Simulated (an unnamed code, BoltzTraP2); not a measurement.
## ScF3: band edges, effective masses and transport

Wanted: the gap, valleys, effective masses and constant-relaxation-time transport of ScF3.

Program: the unnamed code. Level of theory: DFT LDA, scalar-relativistic, plane waves, PAW. Results are calculated unless marked as measured.

## 1. Starting point

Symmetry: Pm-3m, No. 221, cubic system. The conventional cell has a = 4.012 Å, b = 4.012 Å, c = 4.012 Å, α = 90.00°, β = 90.00°, γ = 90.00°. Nearest to Sc lie 6 F at 2.01 Å. F has 2 Sc at 2.01 Å nearest. Farther neighbours and most contacts between anions are not listed.

## 2. A first look on a coarse mesh

A cheap first run: it tells metal from semiconductor and sets the mesh and the occupations of what follows.

input.yaml

```yaml
crystal:
  lattice:
    - [4.01245, 0.0, 0.0]
    - [0.0, 4.01245, 0.0]
    - [0.0, 0.0, 4.01245]
  atoms:
    - { symbol: Sc, position: [0.0, 0.0, 0.0] }
    - { symbol: F, position: [0.5, 0.0, 0.0] }
    - { symbol: F, position: [0.0, 0.5, 0.0] }
    - { symbol: F, position: [0.0, 0.0, 0.5] }
kpoints:
  mp_grid: { grid: [4, 4, 4] }
hamiltonian:
  xc: lda
scf:
  occupations: { method: gaussian, width: 0.1 }
output:
  forces: true
  stress: true
  eigenvalues: true
```

Command:

```sh
$ dft run input.yaml --threads 2 --pin off --max-ram 5120MiB --backend cpu --events-out ev --progress --plain --runs-dir out
```

Numbers of over 12 decimals in the logs are rounded to 6 here.

Output:

```text
Engine: dft, aarch64-unknown-linux-gnu
Pseudopotentials: kind: paw
Pseudopotential: Sc, paw, valence charge 11, recommended cutoff 420 eV (normal), Sc.paw
Pseudopotential: F, paw, valence charge 7, recommended cutoff 420 eV (normal), F.paw
Functional definition: SPW92
  exchange = slater_x
  correlation = pw_c
Crystal: 4 atoms, lattice volume = 64.599 Å³
Basis set: ecut = 420 eV, 1237 PW (Γ)
Bands: 20, of which v1, the nominal top of the filled ones, is band 16 counted from 1 (15 counted from 0)
Symmetry: 48 space group operations
Space group: Pm-3m (ITA 221), of the structure as read, at distance tolerance 4.0e-5 Å
k-points: 10 of 64
Non-local potential: Sc, projectors of the file, l = 0: 3, l = 1: 2, l = 2: 3, l = 3: 1
Non-local potential: F, projectors of the file, l = 0: 2, l = 1: 2, l = 2: 1
PAW form: soft (Blöchl's): semilocal exchange-correlation on the pseudo side does not see the compensation charge
PAW frozen core: Sc, regenerated for the run's functional, and the local potential with it (the file was generated under x = pbe(κ = 0.804, μ = 0.219515), c = pbe(β = 0.066725))
PAW frozen core: F, regenerated for the run's functional, and the local potential with it (the file was generated under x = pbe(κ = 0.804, μ = 0.219515), c = pbe(β = 0.066725))
PAW one-centre angular grid: Sc, 590 points (default); XC on 64 Gauss nodes
PAW one-centre angular grid: F, 110 points (default); XC on 64 Gauss nodes
Initial density: superposition of atomic densities (neutral atoms: chi_scale 0, normalization atom), corrected by the library's trained network
Initial wavefunctions: pseudopotential atomic-orbital guess
Functional: x = slater, c = lda
SCF iter   1: F=—  HF=-4477.825924 eV  |F-HF|=—  |Δ(HF+E_count)|=         —  Δρ=1.81e-2  dr2=1.52e-1  ethr=1.77e-3  ⟨swp⟩=5.3  Hψ=893  notcnv=0
preconditioner: auto → Resta (q_TF=auto, 2.427 Å⁻¹)  ε∞=3.2  [insulator: Δε(μ)=5.911 eV  Ē_g=16.905 eV  σ=0.100 eV  W_gap=1.00  n_scr=18 (ndim 8)  ℏωp=25.3 eV  f_vac=0.292  D(μ)=0.00/eV (n_scr^D=0)  ε∞_Penn≈3.2]
SCF iter   2: F=—  HF=-4477.787197 eV  |F-HF|=—  |Δ(HF+E_count)|=   3.87e-2  Δρ=5.91e-3  dr2=9.07e-3  ethr=4.75e-4  ⟨swp⟩=2.1  Hψ=408  notcnv=0
SCF iter   3: F=—  HF=-4477.784532 eV  |F-HF|=—  |Δ(HF+E_count)|=   2.66e-3  Δρ=1.90e-3  dr2=1.32e-3  ethr=2.83e-5  ⟨swp⟩=2.0  Hψ=329  notcnv=0
SCF iter   4: F=—  HF=-4477.784136 eV  |F-HF|=—  |Δ(HF+E_count)|=   3.97e-4  Δρ=3.16e-4  dr2=4.97e-5  ethr=4.13e-6  ⟨swp⟩=2.8  Hψ=353  notcnv=0
SCF iter   5: F=—  HF=-4477.784127 eV  |F-HF|=—  |Δ(HF+E_count)|=   8.86e-6  Δρ=3.88e-5  dr2=1.33e-6  ethr=1.55e-7  ⟨swp⟩=2.0  Hψ=296  notcnv=0
SCF iter   6: F=—  HF=-4477.784129 eV  |F-HF|=—  |Δ(HF+E_count)|=   1.75e-6  Δρ=1.14e-5  dr2=1.19e-7  ethr=3.13e-10  ⟨swp⟩=5.3  Hψ=848  notcnv=0
SCF iter   7: F=-4477.784129 eV  HF=-4477.784129 eV  |F-HF|=1.77e-8  |Δ(HF+E_count)|=   1.51e-7  Δρ=2.77e-6  dr2=6.09e-9  ethr=3.13e-10  ⟨swp⟩=4.8  Hψ=767  notcnv=0
SCF 1 converged in 7 iterations: F = -4477.784129 eV  dr2 = 6.09e-9
  greatest PAW one-centre occupation: 0.998 electrons in one spin orbital (limit 2), on the Sc atom at site 0 (counted from 0), in its partial waves of l = 0
SCF converged after 7 iterations
Free energy (F): -4477.784129 eV
Harris-Foulkes:  -4477.784129 eV  (|F-HF|=1.77e-8)
Internal energy: -4477.784129 eV  (E = F + TS)
E sigma→0 (E₀):  -4477.784129 eV
Fermi energy:    2.494723 eV
--- Per-component energies (eV) ---
  E_band       = -397.296234
  E_kinetic    = 876.693774
  E_local      = -3371.811274  (includes V_loc(G=0)·N_el)
  E_nonlocal   = 307.365774
  E_hartree    = 1268.729136
  E_xc         = -337.562262
  E_vxc        = -432.052143  (∫ρ·V_xc dr)
  E_paw        = -1470.584150  (= ΣΔE_a)
  E_vpaw       = -314.959725  (= ΣTr[D̂ρ^β])
  E_aug_tail   = 0.006134  (compensation charges beyond the density's cutoff)
  E_ewald      = -1751.265938
  E_core_change = 0.644678  (= ΣΔE_core)
  E_smearing   = -0.000000  (= −TS)
  E_closure    = 0.000000  (closes the sum)
  Σ components = -4477.784129   (vs F -4477.784129, Δ=0.00e0)
--- Forces (eV/Å), atoms counted from 1 ---
  atom   1  Sc    -0.00000000     0.00000000    -0.00000000
  atom   2  F     -0.00000000    -0.00000000     0.00000000
  atom   3  F      0.00000000     0.00000000     0.00000000
  atom   4  F      0.00000000     0.00000000     0.00000000
  max |Σ_I F_I| component: 2.71e-29 eV/Å
--- Stress (GPa, compression-positive) ---
       -2.961261       0.000000       0.000000
       -0.000000      -2.961261      -0.000000
        0.000000      -0.000000      -2.961261
  P = ⅓ Tr σ = -2.9613 GPa (-29.613 kbar)
--- Band table (eV; the first three rows and the last of 10) ---
  k-point 0: bands = [... 12 lower, -1.1982, -1.1494, -1.1494, -1.1494, 5.6003, 5.6003, 5.6003, 7.0284]
  k-point 1: bands = [... 12 lower, -1.4551, -1.2624, -1.1626, -1.1626, 5.6207, 6.0596, 6.0596, 7.3820]
  k-point 2: bands = [... 12 lower, -1.7827, -1.3239, -1.1584, -1.1584, 5.6414, 6.5173, 6.5173, 7.3958]
  k-point 9: bands = [... 12 lower, -2.9099, -0.6118, -0.6118, -0.6118, 7.2476, 7.2476, 7.2476, 10.1810]
```

Elapsed: 0.65 s, on 2 threads of Arm Neoverse V1, shared host; peak memory 0.28 GiB.

The column dr2 measures how far the density is from self-consistency, as an energy; F and HF (Harris–Foulkes) agree once it is small.

A gap read on the k-mesh alone can miss the band edges.

This step gave:

| Item | Value |
| --- | --- |
| free energy | -4477.7841 eV |
| pressure | -2.961 GPa |
| energy per atom | -1119.4460 eV |
| volume per atom | 16.15 Å³ |
| VBM k | -0.5, -0.5, -0.5 |
| CBM k | 0, 0, 0 |
| gap on the ground-state mesh | 6.212 eV |
| direct gap on the ground-state mesh | 6.750 eV |

The cell starts stretched (-3.0 GPa), and the mesh shows a gap of 6.21 eV.

## 3. Relaxing the structure

Band edges move by tens of meV for each per cent of volume, so cell and ions are relaxed before anything is read from the bands.

input.yaml, the sections that differ from step 2:

```yaml
kpoints:
  mp_grid: { grid: [6, 6, 6] }
scf:
  occupations: { method: gaussian, width: 0.02 }
relax:
  adjacent_minimum: "off"
  f_tol: 0.005
  max_steps: 80
  cell: { stress_tol: 0.05 }
# crystal, hamiltonian, output: as in step 2
```

Output:

```text
[...]
Crystal: 4 atoms, lattice volume = 64.599 Å³
Basis set: ecut = 420 eV, 1237 PW (Γ)
Bands: 20, of which v1, the nominal top of the filled ones, is band 16 counted from 1 (15 counted from 0)
Symmetry: 48 space group operations
[...]
k-points: 20 of 216
[...]
SCF iter   1: F=—  HF=-4477.827580 eV  |F-HF|=—  |Δ(HF+E_count)|=         —  Δρ=1.81e-2  dr2=1.53e-1  ethr=1.77e-3  ⟨swp⟩=6.0  Hψ=1783  notcnv=0
[...]
SCF iter   7: F=-4477.785706 eV  HF=-4477.785706 eV  |F-HF|=2.13e-8  |Δ(HF+E_count)|=   1.40e-7  Δρ=2.97e-6  dr2=7.29e-9  ethr=3.13e-10  ⟨swp⟩=4.9  Hψ=1537  notcnv=0
SCF 1 converged in 7 iterations: F = -4477.785706 eV  dr2 = 7.29e-9
[...]
relax step   1: F+E_penalty+E_count = -4477.78570636 eV  Δ(F+E_penalty+E_count) = +0.000e0 eV  max|allowed force component| = 1.612e-29 eV/Å  Δτ_max = 0.0000 Å  P = -2.972 GPa  Ω = 64.599 Å³  (7 SCF iters, dr2 threshold 1.00e-7 eV, accepted)
Crystal: 4 atoms, lattice volume = 63.321 Å³
[...]
iter 1 solved again at ethr=9.99e-6 eV; its pass at ethr=3.10e-3 eV (dr2=3.20e-3 eV) is discarded
[...]
SCF iter   6: F=-4477.807194 eV  HF=-4477.807194 eV  |F-HF|=1.81e-7  |Δ(HF+E_count)|=   3.26e-6  Δρ=6.20e-6  dr2=4.06e-8  ethr=1.25e-9  ⟨swp⟩=5.2  Hψ=1613  notcnv=0
SCF 2 converged in 6 iterations: F = -4477.807194 eV  dr2 = 4.06e-8
relax step   2: F+E_penalty+E_count = -4477.80719448 eV  Δ(F+E_penalty+E_count) = -2.149e-2 eV  max|allowed force component| = 8.197e-30 eV/Å  Δτ_max = 0.0000 Å  P = -0.849 GPa  Ω = 63.321 Å³  energy of the carried Pulay correction = +6.110e-3 eV  (6 SCF iters, dr2 threshold 4.00e-7 eV, accepted)
Crystal: 4 atoms, lattice volume = 62.824 Å³
[...]
SCF iter   5: F=-4477.810881 eV  HF=-4477.810881 eV  |F-HF|=5.46e-7  |Δ(HF+E_count)|=   4.31e-7  Δρ=1.69e-5  dr2=2.98e-7  ethr=1.25e-9  ⟨swp⟩=3.0  Hψ=1531  notcnv=0
SCF 3 converged in 5 iterations: F = -4477.810881 eV  dr2 = 2.98e-7
relax step   3: F+E_penalty+E_count = -4477.81088110 eV  Δ(F+E_penalty+E_count) = -3.687e-3 eV  max|allowed force component| = 5.555e-30 eV/Å  Δτ_max = 0.0000 Å  P = +0.031 GPa  Ω = 62.824 Å³  energy of the carried Pulay correction = +8.518e-3 eV  (5 SCF iters, dr2 threshold 4.00e-7 eV, accepted)
[...]
relax step   4: F+E_penalty+E_count = -4477.80341944 eV  Δ(F+E_penalty+E_count) = +7.462e-3 eV  max|allowed force component| = 1.841e-30 eV/Å  Δτ_max = 0.0000 Å  P = -0.200 GPa  Ω = 62.824 Å³  stress off target by 2.00e-1 GPa  SCF on the basis re-selected at this cell (its energy is not comparable with the rows above)  (6 SCF iters)
[...]
relax step   5: F+E_penalty+E_count = -4477.80403392 eV  Δ(F+E_penalty+E_count) = -6.145e-4 eV  max|allowed force component| = 2.190e-30 eV/Å  Δτ_max = 0.0000 Å  P = -0.001 GPa  Ω = 62.712 Å³  energy of the carried Pulay correction = +5.442e-4 eV  (5 SCF iters, dr2 threshold 9.97e-8 eV, accepted)
[...]
SCF iter   1: F=—  HF=-4477.803723 eV  |F-HF|=—  |Δ(HF+E_count)|=         —  Δρ=1.53e-5  dr2=3.53e-8  ethr=1.82e-7  ⟨swp⟩=3.0  Hψ=2686  notcnv=0
eigensolver tolerance schedule: the retry pair's looser diagonalisation over-reported the residual by 1647.44 of it (diagonalisation noise at 0.11 of the residual, at the tolerance the schedule requests for it); recorded, not acted on — ethr = c·dr2/N_el stays at c = 1.0e-1
[...]
SCF iter   2: F=—  HF=-4477.803719 eV  |F-HF|=—  |Δ(HF+E_count)|=   3.65e-6  Δρ=6.38e-6  dr2=1.40e-8  ethr=1.10e-10  ⟨swp⟩=2.0  Hψ=700  notcnv=0
[...]
SCF iter   5: F=-4477.803719 eV  HF=-4477.803719 eV  |F-HF|=2.64e-11  |Δ(HF+E_count)|=  7.39e-10  Δρ=1.34e-7  dr2=1.64e-11  ethr=1.00e-12  ⟨swp⟩=3.0  Hψ=1486  notcnv=0
SCF 6 converged in 5 iterations: F = -4477.803719 eV  dr2 = 1.64e-11
relax step   6: F+E_penalty+E_count = -4477.80371929 eV  Δ(F+E_penalty+E_count) = +3.146e-4 eV  max|allowed force component| = 4.080e-30 eV/Å  Δτ_max = 0.0000 Å  P = -0.010 GPa  Ω = 62.712 Å³  stress off target by 1.02e-2 GPa  SCF on the basis re-selected at this cell (its energy is not comparable with the rows above)  (5 SCF iters)
[...]
SCF converged after 5 iterations
Free energy (F): -4477.803719 eV
[...]
Internal energy: -4477.803719 eV  (E = F + TS)
E sigma→0 (E₀):  -4477.803719 eV
Fermi energy:    2.802561 eV
[...]
--- Stress (GPa, compression-positive) ---
       -0.010179       0.000000       0.000000
        0.000000      -0.010179       0.000000
        0.000000       0.000000      -0.010179
  P = ⅓ Tr σ = -0.0102 GPa (-0.102 kbar)
--- Band table (eV; the first three rows and the last of 20) ---
  k-point 0: bands = [... 12 lower, -0.9950, -0.9208, -0.9208, -0.9208, 5.9839, 5.9839, 5.9839, 7.3316]
  k-point 1: bands = [... 12 lower, -1.1145, -1.0295, -0.9403, -0.9403, 5.9949, 6.2281, 6.2281, 7.6898]
  k-point 2: bands = [... 12 lower, -1.4098, -1.0955, -0.9401, -0.9401, 6.0172, 6.7138, 6.7138, 7.9034]
  k-point 19: bands = [... 12 lower, -2.7833, -0.3787, -0.3787, -0.3787, 7.7317, 7.7317, 7.7317, 10.7976]
--- Relaxed structure (4 steps of the walk, 4 accepted, 2 SCFs on fresh bases) ---
  F+E_penalty+E_count = -4477.80371929 eV   max|allowed force component| = 4.080e-30 eV/Å   (the final SCF, on the basis selected at the relaxed cell)
  cell:  # Å, volume = 62.7116 Å³
    - [3.972977, 0, 0]
    - [0, 3.972977, 0]
    - [0, 0, 3.972977]
  atoms:
    - { symbol: Sc, position: [0, 0, 0] }
    - { symbol: F, position: [0.5, 0, 0] }
    - { symbol: F, position: [0, 0.5, 0] }
    - { symbol: F, position: [0, 0, 0.5] }
```

Run time: 5.8 s. Hardware: 2 threads; peak memory 0.32 GiB.

Step by step:

```csv
step,energy less that of the first step (eV),largest force component (eV/Å),pressure (GPa),volume (Å³)
1,0.0000,0.0000,-2.97,64.60
2,-0.0215,0.0000,-0.85,63.32
3,-0.0252,0.0000,0.03,62.82
4*,-0.0177,0.0000,-0.20,62.82
5,-0.0183,0.0000,0.00,62.71
6*,-0.0180,0.0000,-0.01,62.71
```

Relaxation steps marked * repeat the geometry before them on a plane-wave basis chosen anew for their cell, so energy and pressure can jump there.

Forces are held to the 48 operations that the run works with; a distortion that breaks them can't arise in this run.

```csv
"conventional cell, symmetrised",before,after,change
a (Å),4.012,3.973,-1.0 %
b (Å),4.012,3.973,-1.0 %
c (Å),4.012,3.973,-1.0 %
volume (Å³/atom),16.15,15.68,-2.9 %
```

Final coordinates:

```cif
data_structure
_symmetry_space_group_name_H-M 'P 1'
_symmetry_Int_Tables_number 1
_cell_length_a 3.9730
_cell_length_b 3.9730
_cell_length_c 3.9730
_cell_angle_alpha 90.000
_cell_angle_beta 90.000
_cell_angle_gamma 90.000
_cell_volume 62.71
loop_
_atom_site_label
_atom_site_type_symbol
_atom_site_fract_x
_atom_site_fract_y
_atom_site_fract_z
_atom_site_occupancy
Sc1 Sc 0.00000 0.00000 0.00000 1
F2 F 0.50000 0.00000 0.00000 1
F3 F 0.00000 0.50000 0.00000 1
F4 F 0.00000 0.00000 0.50000 1
```

This step gave:

```yaml
free_energy: -4477.8037 eV
pressure: -0.01018 GPa
energy_per_atom: -1119.4509 eV
volume_per_atom: 15.68 Å³
gap_on_the_ground_state_mesh: 6.363 eV
direct_gap_on_the_ground_state_mesh: 6.905 eV
```

The relaxation ends with a pressure of -0.01 GPa.

## 4. Tight relaxation

The runs that follow take small differences, which need a base closer to rest than an ordinary relaxation gives.

input.yaml, the sections that differ from step 3:

```yaml
crystal:
  lattice:
    - [3.9729771426, 0.0, 0.0]
    - [0.0, 3.9729771426, 0.0]
    - [0.0, 0.0, 3.9729771426]
  atoms:
    - { symbol: Sc, position: [0.0, 0.0, 0.0] }
    - { symbol: F, position: [0.5, 0.0, 0.0] }
    - { symbol: F, position: [0.0, 0.5, 0.0] }
    - { symbol: F, position: [0.0, 0.0, 0.5] }
scf:
  occupations: { method: fixed }
relax:
  adjacent_minimum: "off"
  f_tol: 0.001
  max_steps: 60
  cell: { stress_tol: 0.01 }
# kpoints, hamiltonian, output: as in step 3
```

Output:

```text
[...]
Crystal: 4 atoms, lattice volume = 62.712 Å³
Basis set: ecut = 420 eV, 1237 PW (Γ)
Bands: 20, of which v1, the nominal top of the filled ones, is band 16 counted from 1 (15 counted from 0)
Symmetry: 48 space group operations
[...]
k-points: 20 of 216
[...]
k-point 19: bands = [... 12 lower, -2.7830, -0.3782, -0.3782, -0.3782, 7.7328, 7.7328, 7.7328, 10.7989]
--- Relaxed structure (2 steps of the walk, 2 accepted, 1 SCFs on fresh bases) ---
[...]
cell:  # Å, volume = 62.7077 Å³
    - [3.972894, 0, 0]
    - [0, 3.972894, 0.0]
    - [0, 0.0, 3.972894]
  atoms:
    - { symbol: Sc, position: [0, 0, 0] }
    - { symbol: F, position: [0.500000, 0, 0] }
    - { symbol: F, position: [0, 0.500000, 0] }
    - { symbol: F, position: [0, 0, 0.500000] }
[key lines of the parts left out:]
SCF converged after 4 iterations
Free energy (F): -4477.803739 eV
Fermi energy:    -0.378230 eV
P = ⅓ Tr σ = -0.0034 GPa (-0.034 kbar)
```

Run time: 2.7 s. Hardware: 2 threads; peak memory 0.31 GiB; 5.1 s of CPU time.

Little changed from the start: no atom moved by 0.005 Å and no cell edge by 0.1 %.

Numbers from this step:

- pressure: -0.003412 GPa

## 5. Band mesh and path

A mesh of 14×14×14 points at fixed density shows where the extrema lie and feeds the interpolation.

input.yaml

```yaml
crystal:
  lattice:
    - [3.9728937074, 0.0, 0.0]
    - [0.0, 3.9728937074, 0.0]
    - [0.0, 0.0, 3.9728937074]
  atoms:
    - { symbol: Sc, position: [0.0, 0.0, 0.0] }
    - { symbol: F, position: [0.5, 0.0, 0.0] }
    - { symbol: F, position: [0.0, 0.5, 0.0] }
    - { symbol: F, position: [0.0, 0.0, 0.5] }
kpoints:
  mp_grid: { grid: [6, 6, 6] }
  band_path:
    path:
      - [[0.0, 0.0, 0.0], [0.0, 0.5, 0.0], [0.5, 0.5, 0.0], [0.0, 0.0, 0.0], [0.5, 0.5, 0.5], [0.0, 0.5, 0.0]]
      - [[0.5, 0.5, 0.5], [0.5, 0.5, 0.0]]
    npoints: 8
hamiltonian:
  xc: lda
scf:
  occupations: { method: gaussian, width: 0.01 }
  n_extra_bands: 10
output:
  eigenvalues: true
  boltztrap: { nscf_kmesh: [14, 14, 14] }
checkpoint:
  read: start.run
  write: ck
  compress: false
  write_wavefunctions: false
  write_every: 100000
```

Output:

```text
[...]
Crystal: 4 atoms, lattice volume = 62.708 Å³
Basis set: ecut = 420 eV, 1237 PW (Γ)
Bands: 26, of which v1, the nominal top of the filled ones, is band 16 counted from 1 (15 counted from 0)
Symmetry: 48 space group operations
[...]
k-points: 20 of 216
[...]
SCF iter   2: F=-4477.803739 eV  HF=-4477.803739 eV  |F-HF|=1.09e-11  |Δ(HF+E_count)|=  6.29e-10  Δρ=1.99e-7  dr2=1.45e-11  ethr=1.00e-12  ⟨swp⟩=4.3  Hψ=1578  notcnv=0
SCF 1 converged in 2 iterations: F = -4477.803739 eV  dr2 = 1.45e-11
[...]
NSCF: frozen V_eff on 50 k-points
[...]
SCF converged after 2 iterations
Free energy (F): -4477.803739 eV
[...]
Internal energy: -4477.803739 eV  (E = F + TS)
E sigma→0 (E₀):  -4477.803739 eV
Fermi energy:    2.803229 eV
[...]
--- Band table (eV; the first three rows and the last of 20) ---
  k-point 0: bands = [... 12 lower, -0.9946, -0.9203, -0.9203, -0.9203, 5.9847, 5.9847, 5.9847, 7.3322, ... 6 higher]
  k-point 1: bands = [... 12 lower, -1.1141, -1.0290, -0.9398, -0.9398, 5.9958, 6.2290, 6.2290, 7.6905, ... 6 higher]
  k-point 2: bands = [... 12 lower, -1.4094, -1.0951, -0.9396, -0.9396, 6.0181, 6.7148, 6.7148, 7.9046, ... 6 higher]
  k-point 19: bands = [... 12 lower, -2.7830, -0.3782, -0.3782, -0.3782, 7.7328, 7.7328, 7.7328, 10.7990, ... 6 higher]
```

Wall time 4.7 s (2 threads); peak memory 0.33 GiB.

Electronic bands along the path, in eV, zero at the Fermi level of the run; v1 is the highest filled band, c1 the lowest empty one:

```csv
point,v4,v3,v2,v1,c1,c2,c3,c4
Γ,-3.80,-3.72,-3.72,-3.72,3.18,3.18,3.18,4.53
halfway,-4.06,-3.87,-3.74,-3.74,3.20,3.67,3.67,5.09
X,-4.41,-3.93,-3.74,-3.74,3.23,4.16,4.16,5.11
halfway,-4.21,-4.04,-4.01,-3.45,3.71,4.17,4.50,5.59
M,-4.39,-4.19,-4.19,-3.19,4.20,4.20,4.88,5.79
halfway,-4.07,-4.04,-3.96,-3.56,3.68,3.70,4.08,5.45
Γ,-3.80,-3.72,-3.72,-3.72,3.18,3.18,3.18,4.53
halfway,-4.80,-3.63,-3.63,-3.50,4.06,4.11,4.11,6.54
R,-5.59,-3.18,-3.18,-3.18,4.93,4.93,4.93,8.00
halfway,-4.82,-3.59,-3.54,-3.40,4.12,4.51,4.54,6.55
X,-4.41,-3.93,-3.74,-3.74,3.23,4.16,4.16,5.11
jump to R,-5.59,-3.18,-3.18,-3.18,4.93,4.93,4.93,8.00
halfway,-5.20,-3.46,-3.46,-3.18,4.55,4.55,4.90,6.94
M,-4.39,-4.19,-4.19,-3.19,4.20,4.20,4.88,5.79
```

On this path the gap is indirect, 6.36 eV, with the valence top at R and the conduction bottom at Γ. The least direct gap is 6.91 eV.

[end of part 1 of 2]

[Launcher and loader lines and one remark on files are left out of these logs.]

[Logs are printed without paths, hosts, clocks, repeated set-up lines and the standing remarks that a program may print on its own settings, such as how far it seeks lower states.]

[Hosts, paths, dates, database ids (printed as entryN), source tags and the programs' standing remarks are cut or masked in the printed files.]
